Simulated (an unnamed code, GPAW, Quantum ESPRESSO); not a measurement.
# The (010) face of SrPb (16-atom slab): surface electronic structure, part 5 of 7

Wanted: the bands by layer, the work function or ionisation potential, and valence spectra of the (010) face of SrPb (16-atom slab).

What experiments report for this system:
- Band energy, surface Dirac point on Gamma-bar to X-bar line, energy below the Fermi level (binding energy): 20 meV (ARPES; flux-grown single crystal, cleaved in situ; 200 K; Surface-state crossing, not bulk; measured at 200 K to see bands above the Fermi level; depends on real cleavage surface, differs from ideal tight-binding surface calculation.). “Discovery of \^C2 rotation anomaly in topological crystalline insulator SrPb”, 2021, arxiv:2104.04717.

unnamed code, Quantum ESPRESSO 7.5 and GPAW 26.7.0; DFT, LDA, plane-wave PAW, default files, scalar-relativistic (the session's first sound run).

So far, work function, upper face (eV): step 3 (relaxation, LDA) 2.58; step 4 (layer-resolved bands, DOS and potential, LDA) 2.57; step 7 (Quantum ESPRESSO: planar potential) 2.58.

### Step 8. Projected DOS and spectra

Level of this step: DFT, LDA, plane waves, ultrasoft GBRV pseudopotentials, scalar-relativistic (Quantum ESPRESSO).

projwfc.x splits the states by atom and shell, which the spectra need, since each shell has its own cross section.

projwfc.in

```
&projwfc
  prefix = 'pes'
  outdir = './tmp'
  filpdos = 'pes'
  ngauss = 0
  degauss = 0.01102
  DeltaE = 0.05
  Emin = -24.81
  Emax = 17.19
/
```

Started as:

```
> OMP_NUM_THREADS=1 mpirun -n 4 projwfc.x -in projwfc.in > projwfc.out
```

Numbers of over 12 decimals in the logs are rounded to 6 here.

What it wrote:

```text
[banner, memory and clock lines left out]
Program PROJWFC v.7.5 starts

          URL

     ./tmp/pes.save/

     IMPORTANT: XC functional enforced from input :
     Exchange-correlation= PZ
                           (   1   1   0   0   0   0   0)
     Any further DFT definition will be discarded
     Please, verify this is what you really want

     Check: negative core charge=   -0.000006

     negative rho (up, down):  6.491E-01 0.000E+00

     Gaussian broadening (read from input): ngauss,degauss=   0    0.011020

     Calling projwave ....
     one sub-group per band group will be used

     linear algebra parallelized on   4 procs

  Problem Sizes
  natomwfc =          176
  nx       =           88
  nbnd     =          125
  nkstot   =           25
  npwx     =         6051
  nkb      =          288

     Atomic states used for projection
     (read from pseudopotential files):

     state #   1: atom   1 (Sr ), wfc  1 (l=0 m= 1)
     state #   2: atom   1 (Sr ), wfc  2 (l=1 m= 1)
     state #   3: atom   1 (Sr ), wfc  2 (l=1 m= 2)
     state #   4: atom   1 (Sr ), wfc  2 (l=1 m= 3)
     state #   5: atom   1 (Sr ), wfc  3 (l=2 m= 1)
     state #   6: atom   1 (Sr ), wfc  3 (l=2 m= 2)
     state #   7: atom   1 (Sr ), wfc  3 (l=2 m= 3)
     state #   8: atom   1 (Sr ), wfc  3 (l=2 m= 4)
     state #   9: atom   1 (Sr ), wfc  3 (l=2 m= 5)
     state #  10: atom   1 (Sr ), wfc  4 (l=0 m= 1)
     state #  11: atom   1 (Sr ), wfc  5 (l=1 m= 1)
     state #  12: atom   1 (Sr ), wfc  5 (l=1 m= 2)
     state #  13: atom   1 (Sr ), wfc  5 (l=1 m= 3)
     state #  14: atom   2 (Pb ), wfc  1 (l=2 m= 1)
     state #  15: atom   2 (Pb ), wfc  1 (l=2 m= 2)
     state #  16: atom   2 (Pb ), wfc  1 (l=2 m= 3)
     state #  17: atom   2 (Pb ), wfc  1 (l=2 m= 4)
     state #  18: atom   2 (Pb ), wfc  1 (l=2 m= 5)
     state #  19: atom   2 (Pb ), wfc  2 (l=0 m= 1)
     state #  20: atom   2 (Pb ), wfc  3 (l=1 m= 1)
     state #  21: atom   2 (Pb ), wfc  3 (l=1 m= 2)
     state #  22: atom   2 (Pb ), wfc  3 (l=1 m= 3)
     state #  23: atom   3 (Pb ), wfc  1 (l=2 m= 1)
     state #  24: atom   3 (Pb ), wfc  1 (l=2 m= 2)
     state #  25: atom   3 (Pb ), wfc  1 (l=2 m= 3)
     state #  26: atom   3 (Pb ), wfc  1 (l=2 m= 4)
     state #  27: atom   3 (Pb ), wfc  1 (l=2 m= 5)
     state #  28: atom   3 (Pb ), wfc  2 (l=0 m= 1)
     state #  29: atom   3 (Pb ), wfc  3 (l=1 m= 1)
[...]
state #  32: atom   4 (Sr ), wfc  1 (l=0 m= 1)
     state #  33: atom   4 (Sr ), wfc  2 (l=1 m= 1)
     state #  34: atom   4 (Sr ), wfc  2 (l=1 m= 2)
[...]
state # 156: atom  15 (Pb ), wfc  1 (l=2 m= 2)
     state # 157: atom  15 (Pb ), wfc  1 (l=2 m= 3)
     state # 158: atom  15 (Pb ), wfc  1 (l=2 m= 4)
     state # 159: atom  15 (Pb ), wfc  1 (l=2 m= 5)
     state # 160: atom  15 (Pb ), wfc  2 (l=0 m= 1)
     state # 161: atom  15 (Pb ), wfc  3 (l=1 m= 1)
     state # 162: atom  15 (Pb ), wfc  3 (l=1 m= 2)
     state # 163: atom  15 (Pb ), wfc  3 (l=1 m= 3)
[...]
state # 169: atom  16 (Sr ), wfc  3 (l=2 m= 2)
     state # 170: atom  16 (Sr ), wfc  3 (l=2 m= 3)
     state # 171: atom  16 (Sr ), wfc  3 (l=2 m= 4)
     state # 172: atom  16 (Sr ), wfc  3 (l=2 m= 5)
     state # 173: atom  16 (Sr ), wfc  4 (l=0 m= 1)
     state # 174: atom  16 (Sr ), wfc  5 (l=1 m= 1)
     state # 175: atom  16 (Sr ), wfc  5 (l=1 m= 2)
     state # 176: atom  16 (Sr ), wfc  5 (l=1 m= 3)

 k =   0.0000000000  0.0000000000  0.0000000000
==== e(   1) =   -31.11564 eV ====
     psi = 0.476*[#   1]+0.476*[# 164]+0.013*[#  42]+0.013*[# 143]+0.004*[#  41]
          +0.004*[# 142]+0.002*[#  36]+0.002*[# 137]+0.001*[#  29]+0.001*[# 152]
          +0.001*[#   5]+0.001*[# 168]
    |psi|^2 = 1.000
==== e(   2) =   -31.11563 eV ====
     psi = 0.476*[#   1]+0.476*[# 164]+0.013*[#  42]+0.013*[# 143]+0.004*[#  41]
          +0.004*[# 142]+0.002*[#  36]+0.002*[# 137]+0.001*[#  29]+0.001*[# 152]
          +0.001*[#   5]+0.001*[# 168]
    |psi|^2 = 1.000
==== e(   3) =   -30.77231 eV ====
     psi = 0.465*[#  76]+0.465*[#  89]+0.012*[#  55]+0.012*[# 130]+0.010*[#  86]
          +0.010*[#  99]+0.004*[#  54]+0.004*[# 129]+0.003*[#  45]+0.003*[# 120]
          +0.002*[#  73]+0.002*[# 108]+0.001*[#  64]+0.001*[# 117]+0.001*[#  49]
          +0.001*[# 124]
    |psi|^2 = 1.000
==== e(   4) =   -30.76701 eV ====
     psi = 0.460*[#  76]+0.460*[#  89]+0.015*[#  86]+0.015*[#  99]+0.009*[#  55]
          +0.009*[# 130]+0.007*[#  85]+0.007*[#  98]+0.002*[#  49]+0.002*[#  45]
          +0.002*[#  80]+0.002*[#  93]+0.002*[# 124]+0.002*[# 120]+0.001*[#  54]
          +0.001*[# 129]
    |psi|^2 = 1.000
==== e(   5) =   -30.67149 eV ====
     psi = 0.449*[#  32]+0.449*[# 133]+0.014*[#  45]+0.014*[# 120]+0.013*[#  55]
          +0.013*[# 130]+0.009*[#  11]+0.009*[# 174]+0.004*[#  10]+0.004*[# 173]
          +0.002*[#  54]+0.002*[# 129]+0.002*[#   5]+0.002*[# 168]+0.001*[#  64]
          +0.001*[# 117]
    |psi|^2 = 1.000
==== e(   6) =   -30.67148 eV ====
     psi = 0.450*[#  32]+0.450*[# 133]+0.014*[#  45]+0.014*[# 120]+0.012*[#  55]
          +0.012*[# 130]+0.009*[#  11]+0.009*[# 174]+0.004*[#  10]+0.004*[# 173]
          +0.002*[#  54]+0.002*[# 129]+0.002*[#   5]+0.002*[# 168]+0.001*[#  64]
          +0.001*[# 117]
    |psi|^2 = 1.000
==== e(   7) =   -30.65100 eV ====
     psi = 0.447*[#  45]+0.447*[# 120]+0.013*[#  32]+0.013*[# 133]+0.012*[#  42]
          +0.012*[# 143]+0.010*[#  86]+0.010*[#  99]+0.004*[#  41]+0.004*[# 142]
          +0.004*[#  85]+0.004*[#  98]+0.003*[#  54]+0.003*[# 129]+0.001*[#  80]
          +0.001*[#  93]+0.001*[#  76]+0.001*[#  89]+0.001*[#  49]+0.001*[#  73]
          +0.001*[# 108]+0.001*[# 124]
    |psi|^2 = 1.000
==== e(   8) =   -30.65098 eV ====
     psi = 0.447*[#  45]+0.447*[# 120]+0.013*[#  32]+0.013*[# 133]+0.012*[#  42]
          +0.012*[# 143]+0.010*[#  86]+0.010*[#  99]+0.004*[#  41]+0.004*[# 142]
          +0.003*[#  54]+0.003*[# 129]+0.002*[#  76]+0.002*[#  89]+0.002*[#  80]
          +0.002*[#  93]+0.002*[#  85]+0.002*[#  98]+0.001*[#  49]+0.001*[#  73]
          +0.001*[# 108]+0.001*[# 124]
    |psi|^2 = 1.000
==== e(   9) =   -13.28202 eV ====
     psi = 0.473*[#   2]+0.473*[# 165]+0.017*[#  33]+0.017*[# 134]+0.002*[#  20]
[...]
+0.001*[#  29]+0.001*[# 152]
    |psi|^2 = 1.000
==== e(  10) =   -13.28202 eV ====
     psi = 0.473*[#   2]+0.473*[# 165]+0.017*[#  33]+0.017*[# 134]+0.002*[#  20]
[...]
+0.001*[#  29]+0.001*[# 152]
    |psi|^2 = 1.000
==== e(  11) =   -13.15021 eV ====
     psi = 0.480*[#   3]+0.480*[# 166]+0.007*[#  12]+0.007*[#  21]+0.007*[# 162]
[...]
|psi|^2 = 1.000
[...]
+0.002*[# 153]+0.001*[#  15]+0.001*[# 156]
[...]
+0.002*[#  23]+0.002*[# 146]+0.001*[#  55]+0.001*[# 130]
[...]
+0.001*[# 132]+0.001*[#  25]+0.001*[# 148]
[...]
+0.001*[# 148]+0.001*[#  57]
[...]
+0.002*[#  66]+0.002*[# 119]+0.001*[#   4]+0.001*[# 167]
[...]
+0.001*[# 167]
[...]
+0.001*[#  75]+0.001*[# 110]+0.001*[# 119]
[...]
+0.001*[#  75]+0.001*[# 110]+0.001*[# 119]
[...]
psi = 0.252*[#  25]+0.252*[# 148]+0.245*[#  16]+0.245*[# 157]
[...]
psi = 0.252*[#  25]+0.252*[# 148]+0.245*[#  16]+0.245*[# 157]
[...]
+0.002*[# 158]+0.001*[#  46]+0.001*[# 121]
[...]
+0.002*[# 121]+0.002*[#  33]+0.002*[# 134]
[...]
+0.002*[# 111]+0.002*[#  33]+0.002*[# 134]
[...]
+0.001*[# 121]+0.001*[# 127]
[...]
+0.001*[# 127]
[...]
+0.001*[# 128]+0.001*[#  84]+0.001*[#  97]
[...]
+0.001*[# 128]+0.001*[#  84]+0.001*[#  97]
[...]
+0.002*[# 172]+0.001*[#  40]+0.001*[# 141]
[...]
+0.002*[# 172]+0.001*[#  40]+0.001*[# 141]
[...]
+0.001*[#   8]+0.001*[# 171]
[...]
+0.001*[#   8]+0.001*[# 171]
[...]
+0.001*[#  94]
[...]
psi = 0.280*[#  59]+0.280*[# 112]+0.216*[#  68]+0.216*[# 103]
[...]
+0.001*[# 169]
[...]
+0.001*[#  59]+0.001*[# 112]+0.001*[# 169]
[...]
+0.001*[#  97]
[...]
psi = 0.267*[#  71]+0.267*[# 106]+0.230*[#  62]+0.230*[# 115]
[...]
+0.001*[# 172]
[...]
+0.001*[# 172]
[...]
+0.002*[# 134]
[...]
+0.002*[#  77]+0.002*[#  90]+0.002*[# 134]
[...]
+0.002*[#  24]+0.002*[# 147]
[...]
+0.003*[#  24]+0.003*[# 147]
[...]
+0.001*[# 105]
[...]
+0.001*[# 105]
[...]
+0.002*[#   3]+0.002*[# 166]
[...]
+0.002*[#   2]+0.002*[#  33]+0.002*[# 134]+0.002*[# 165]
[...]
+0.004*[#  78]+0.004*[#  91]+0.002*[#   6]+0.002*[# 169]
[...]
+0.001*[#  60]+0.001*[#  69]+0.001*[# 104]+0.001*[# 113]
[...]
+0.004*[#  81]+0.004*[#  94]+0.004*[#   3]+0.004*[# 166]
[...]
+0.002*[#  75]+0.002*[# 110]+0.001*[#  57]+0.001*[# 132]
[...]
+0.002*[#   4]+0.002*[# 167]+0.001*[#  57]+0.001*[# 132]
[...]
+0.001*[#  33]+0.001*[#  70]+0.001*[# 105]+0.001*[# 134]
[...]
+0.001*[#  32]+0.001*[# 133]+0.001*[#   1]+0.001*[# 164]
[...]
+0.001*[#  80]+0.001*[#  83]+0.001*[#  93]+0.001*[#  96]
[...]
+0.001*[#  45]+0.001*[#  55]+0.001*[# 120]+0.001*[# 130]
[...]
+0.003*[#  52]+0.003*[# 127]+0.001*[#  10]+0.001*[# 173]
[...]
+0.004*[#  30]+0.004*[# 153]+0.001*[#  74]+0.001*[# 109]
[...]
+0.001*[# 107]+0.001*[#  64]+0.001*[# 117]
[...]
+0.001*[#  42]+0.001*[# 143]+0.001*[# 151]
[...]
k =   0.0000000000  0.1349505164  0.0000000000
[...]
+0.001*[#  93]+0.001*[# 110]+0.001*[# 132]
[...]
+0.001*[#  73]+0.001*[# 108]+0.001*[# 119]
[...]
+0.001*[#  29]+0.001*[#  42]+0.001*[# 143]+0.001*[# 152]
[...]
+0.007*[# 158]+0.007*[#  26]+0.007*[# 149]
[...]
+0.007*[# 158]+0.007*[#  26]+0.007*[# 149]
[...]
+0.002*[# 106]+0.001*[#  34]+0.001*[# 135]
[...]
+0.002*[#  34]+0.002*[# 135]+0.002*[#   3]+0.002*[# 166]
[...]
+0.001*[# 149]
[...]
+0.002*[#  25]+0.002*[# 148]+0.001*[#  70]+0.001*[# 105]
[...]
+0.011*[# 148]+0.011*[# 157]+0.001*[#  48]+0.001*[# 123]
[...]
+0.001*[# 123]
[...]
+0.002*[# 134]+0.002*[# 165]
[...]
+0.001*[# 165]+0.001*[#  46]+0.001*[# 121]
[...]
+0.001*[# 120]+0.001*[# 121]
[...]
+0.001*[# 132]
[...]
+0.001*[#  77]+0.001*[#  90]
[...]
+0.001*[#  19]+0.001*[# 160]+0.001*[#  48]+0.001*[# 123]
[...]
+0.001*[# 164]
[...]
+0.001*[#   1]+0.001*[#  13]+0.001*[# 164]+0.001*[# 176]
[...]
+0.001*[#   8]+0.001*[# 171]
[...]
psi = 0.117*[#  20]+0.117*[# 161]+0.078*[#  29]+0.078*[# 152]+0.042*[#
[... cut ...]
[...]
+0.001*[#  45]+0.001*[# 134]+0.001*[# 151]+0.001*[# 166]
[...]
+0.001*[# 140]
[...]
+0.001*[# 140]
[...]
+0.001*[#  36]+0.001*[# 137]
[...]
+0.001*[#  36]+0.001*[# 137]
[...]
+0.002*[#  87]+0.002*[# 100]+0.002*[#  43]+0.002*[# 144]
[...]
+0.002*[#  87]+0.002*[# 100]+0.002*[#  43]+0.002*[# 144]
[...]
+0.001*[# 128]
    |psi|^2 = 0.994
==== e(  98) =     5.32976 eV ====
     psi = 0.086*[#  38]+0.086*[# 139]+0.082*[#  82]+0.082*[#  95]+0.040*[#  50]
[...]
+0.001*[# 128]
    |psi|^2 = 0.994
==== e(  99) =     5.55877 eV ====
     psi = 0.122*[#  51]+0.122*[# 126]+0.075*[#  37]+0.075*[# 138]+0.039*[#   6]
[...]
|psi|^2 = 0.992
==== e( 100) =     5.55877 eV ====
     psi = 0.122*[#  51]+0.122*[# 126]+0.075*[#  37]+0.075*[# 138]+0.039*[#   6]
[...]
|psi|^2 = 0.992
==== e( 101) =     5.98401 eV ====
     psi = 0.121*[#  82]+0.121*[#  95]+0.092*[#  38]+0.092*[# 139]+0.084*[#  81]
[...]
|psi|^2 = 0.994
==== e( 102) =     5.98401 eV ====
     psi = 0.121*[#  82]+0.121*[#  95]+0.092*[#  38]+0.092*[# 139]+0.084*[#  81]
[...]
|psi|^2 = 0.994
==== e( 103) =     6.41718 eV ====
     psi = 0.244*[#   7]+0.244*[# 170]+0.034*[#   6]+0.034*[# 169]+0.031*[#  10]
[...]
+0.001*[#  82]+0.001*[#  95]
    |psi|^2 = 0.982
==== e( 104) =     6.41718 eV ====
     psi = 0.244*[#   7]+0.244*[# 170]+0.034*[#   6]+0.034*[# 169]+0.031*[#  10]
[...]
+0.002*[# 137]+0.002*[# 145]+0.002*[#  31]+0.002*[#  38]+0.002*[#  75]
          +0.002*[# 110]+0.002*[# 139]+0.002*[# 154]+0.002*[#   8]+0.002*[# 171]
          +0.001*[#  30]+0.001*[# 153]+0.001*[#  65]+0.001*[# 118]+0.001*[#  20]
          +0.001*[#  82]+0.001*[#  95]
    |psi|^2 = 0.982
==== e( 105) =     6.47675 eV ====
     psi = 0.130*[#   6]+0.130*[# 169]+0.058*[#  51]+0.058*[# 126]+0.052*[#   7]
          +0.052*[# 170]+0.041*[#  29]+0.041*[# 152]+0.038*[#  37]+0.038*[# 138]
          +0.036*[#  22]+0.036*[# 163]+0.032*[#  12]+0.032*[# 175]+0.015*[#  20]
          +0.015*[# 161]+0.014*[#   9]+0.014*[# 172]+0.008*[#  49]+0.008*[# 124]
          +0.006*[#  40]+0.006*[#  50]+0.006*[# 125]+0.006*[# 141]+0.006*[#  28]
          +0.006*[# 151]+0.005*[#  11]+0.005*[# 174]+0.004*[#  10]+0.004*[# 173]
          +0.004*[#  13]+0.004*[#  41]+0.0
```

This step gave:

```
share of occupied states in no projected shell : 5.00e-4 of the occupied states in the window
DOS at the Fermi level                         : 6.548 states/eV/cell
```

Simulated valence spectra by photon energy, shown to 13 eV, since a deeper line would dwarf them at some energies; the 100 % can be that line's tail at the edge; this run's widths, added to any smearing of the DOS itself: Gaussian 0.35 eV, Lorentzian 0.2 eV plus 0.03 an eV of depth. Intensity against binding energy, zero at the Fermi level; values in % of the maximum within 13 eV:

```tsv
binding energy (eV)	21.2 eV	40.8 eV	400 eV	1486.7 eV	8047.8 eV
-1.0	1.61	4.23	2.98	4.95	3.10
-0.5	3.39	6.02	5.20	6.81	4.65
0.0	19.3	20.4	25.9	21.5	16.5
0.5	37.2	37.3	45.3	37.3	31.0
1.0	81.4	80.7	86.1	78.5	73.5
1.5	91.2	91.6	89.3	94.8	96.3
2.0	63.2	66.0	60.3	72.4	75.9
2.5	52.1	53.8	50.7	64.2	67.8
3.0	35.0	37.7	36.2	46.4	47.3
3.5	13.9	17.5	16.3	22.9	21.3
4.0	3.57	8.51	6.10	10.9	7.98
4.5	1.81	7.35	4.64	9.55	6.20
5.0	1.32	7.36	4.56	9.85	6.25
5.5	1.20	7.76	5.04	10.9	7.15
6.0	1.43	8.49	6.38	13.0	9.49
6.5	2.81	9.99	11.3	19.9	18.4
7.0	10.2	15.3	35.1	50.5	60.1
7.5	15.0	20.3	49.8	67.6	81.1
8.0	11.9	19.9	39.5	55.3	62.0
8.5	10.7	20.7	35.9	51.9	55.4
9.0	10.4	22.3	36.4	54.4	56.7
9.5	11.0	24.6	41.4	63.4	66.7
10.0	7.97	24.4	34.9	59.3	59.5
10.5	2.67	23.6	17.5	38.7	29.0
11.0	1.04	26.5	12.9	34.9	19.7
11.5	-	31.3	13.1	38.9	19.6
12.0	-	38.0	14.7	46.1	22.2
12.5	-	47.4	17.4	56.7	26.7
```

Maxima picked by a test of local sharpness, so broad peaks and shoulders can be missing; peaks within 0.45 eV of a curve's cut are left out. Valence peaks, by row:

```tsv
photon energy (eV)	binding energy (eV)	height (% of the maximum within 13 eV)	main shell	its share (%)
21.2	7.4	15.43	Sr 4d	51.72
21.2	1.3	100	Pb 6p	58.4
40.8	18.1	1148	Sr 4p	69.2
40.8	16.6	4542	Pb 5d	98.33
40.8	9.7	25.11	Pb 5d	65.96
40.8	7.5	20.36	Pb 5d	48.01
40.8	1.3	100	Pb 6p	59.97
400	18.05	1422	Sr 4p	94.33
400	16.65	1005	Pb 5d	85.59
400	9.65	42.08	Pb 6s	53.8
400	8.55	36.01	Pb 6s	52.41
400	7.4	51.37	Pb 6s	61.02
400	1.25	100	Sr 4d	68.45
1487	17.95	1919	Sr 4p	73.89
1487	16.6	5071	Pb 5d	97.07
1487	9.7	65.68	Pb 6s	53.38
1487	7.4	69.67	Pb 6s	69.1
1487	1.3	100	Pb 6p	64.54
8048	17.85	680.5	Sr 4p	58.5
8048	16.6	2426	Pb 5d	98.09
8048	9.7	68.98	Pb 6s	78.41
8048	8.6	55.81	Pb 6s	80.27
8048	7.35	84.72	Pb 6s	87.58
8048	1.35	100	Pb 6p	88.79
```

Spectra as before, but with a recipe of its own (widths, and in some runs the light), which changes peak heights and what is resolved: Gaussian 0.35 eV, Lorentzian 0.2 eV plus 0.03 times the binding energy, linear light, analyser at 0°, emission 45° from the normal, Fermi edge at 77 K; some photon energies differ too.

### Step 9. One cell, several programs

Same cell, functional and SCF mesh; potentials, basis and cutoffs are each program's own. Levels count from each run's own zero.

```tsv
quantity	unnamed code	QE
work function, upper face (eV)	2.57	2.58
level at X (eV)	-1.00	-
level at X (eV)	0.57	-
level at X (eV)	0.73	-
level at X (eV)	1.08	-
level at Γ (eV)	-0.28	-
level at Γ (eV)	-0.08	-
level at Γ (eV)	0.28	-
level at Γ (eV)	0.40	-
level at Y (eV)	-0.80	-
level at Y (eV)	-0.05	-
level at Y (eV)	0.27	-
level at Y (eV)	0.60	-
```

[end of part 5 of 7]

[Logs are printed without paths, hosts, clocks, repeated set-up lines and the standing remarks that a program may print on its own settings, such as how far it seeks lower states.]

[Hosts, paths, dates, database ids (printed as entryN), source tags and the programs' standing remarks are cut or masked in the printed files.]

[Maps of the electrostatic potential energy from the unnamed code leave out the sawtooth potential of an applied field or a dipole correction, so their vacuum need not be flat; work functions include it.]
